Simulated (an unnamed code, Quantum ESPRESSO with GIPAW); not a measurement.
# From a shielding tensor to span, skew and asymmetry: 17O in BaTiO3

A GIPAW calculation (PBE, plane-wave PAW, Quantum ESPRESSO with GIPAW in a patched development version; no macroscopic shape term) gives this shielding tensor, in ppm and Cartesian axes, for one O site of BaTiO3 (atom 3; bound to Ti2Ba4; site symmetry 4/mmm):

```
   -517.17        0.00        0.00
      0.00     -517.17        0.00
      0.00        0.00      -31.31
```

The cell is the Pm-3m form of a database entry, static and at 0 K, with no spin-orbit coupling beside its heavy atoms.

**Task.** Find the isotropic shielding, the principal values, span and skew, and the reduced anisotropy and asymmetry.

1. The isotropic value is a third of the trace: (-517.17 − 517.17 − 31.31) / 3 = -355.2 ppm.

2. Line positions depend to first order on the symmetric part alone, (σ + σᵀ)/2, which here differs from the tensor by rounding at most. Less the isotropic value it is

```
   -161.95        0.00        0.00
      0.00     -161.95        0.00
      0.00        0.00      323.91
```

3. For this traceless matrix D, let p = tr(D²)/6 = 26229 and q = det(D)/2 = 4247855. With φ = arccos(q / p^(3/2)) / 3 = 0.00°, the eigenvalues are 2√p cos(φ + 120°·m): 323.9, -162.0 and -162.0. So σ11 = -517.2, σ22 = -517.2 and σ33 = -31.3 ppm.

4. Span Ω = σ33 − σ11 = 485.9 ppm. Skew κ = 3(σ_iso − σ22)/Ω = 1.00.

5. In the Haeberlen order, zz is the value farthest from σ_iso (-31.3), yy the nearest (-517.2). The reduced anisotropy is σ_zz − σ_iso = 323.9 ppm and η = (σ_yy − σ_xx)/(σ_zz − σ_iso) = 0.00. η = 0 and κ = ±1 follow from the axis through the site.

6. From the shielding alone, a static powder pattern of a rigid site is 485.9 ppm wide, with its peak 485.9 ppm from the most shielded edge; the quadrupolar coupling of this nucleus reshapes it and can swamp it.

Wall times in the study that this comes from, which may hold more runs than are used here (PBE, BaTiO3, 5 atoms, k-mesh 7×7×7, cutoff 60 Ry), all on 4 MPI ranks of AMD EPYC 9R45 (Zen 5), shared host:

| program | run | wall time |
| --- | --- | --- |
| Quantum ESPRESSO | SCF | 36 s |
| Quantum ESPRESSO's gipaw.x | NMR shieldings | 2.5 min |

Each time is that of one step. Some steps read the files of earlier runs, which need not all be listed here.

[Banner, clock, file and message-heading lines were taken out of the pw.x and gipaw.x logs.]

[Logs are printed without paths, hosts, clocks, repeated set-up lines and the standing remarks that a program may print on its own settings, such as how far it seeks lower states.]

[Hosts, paths, dates, database ids (printed as entryN), source tags and the programs' standing remarks are cut or masked in the printed files.]

[This study's Quantum ESPRESSO runs used a patched development version (8.0dev).]
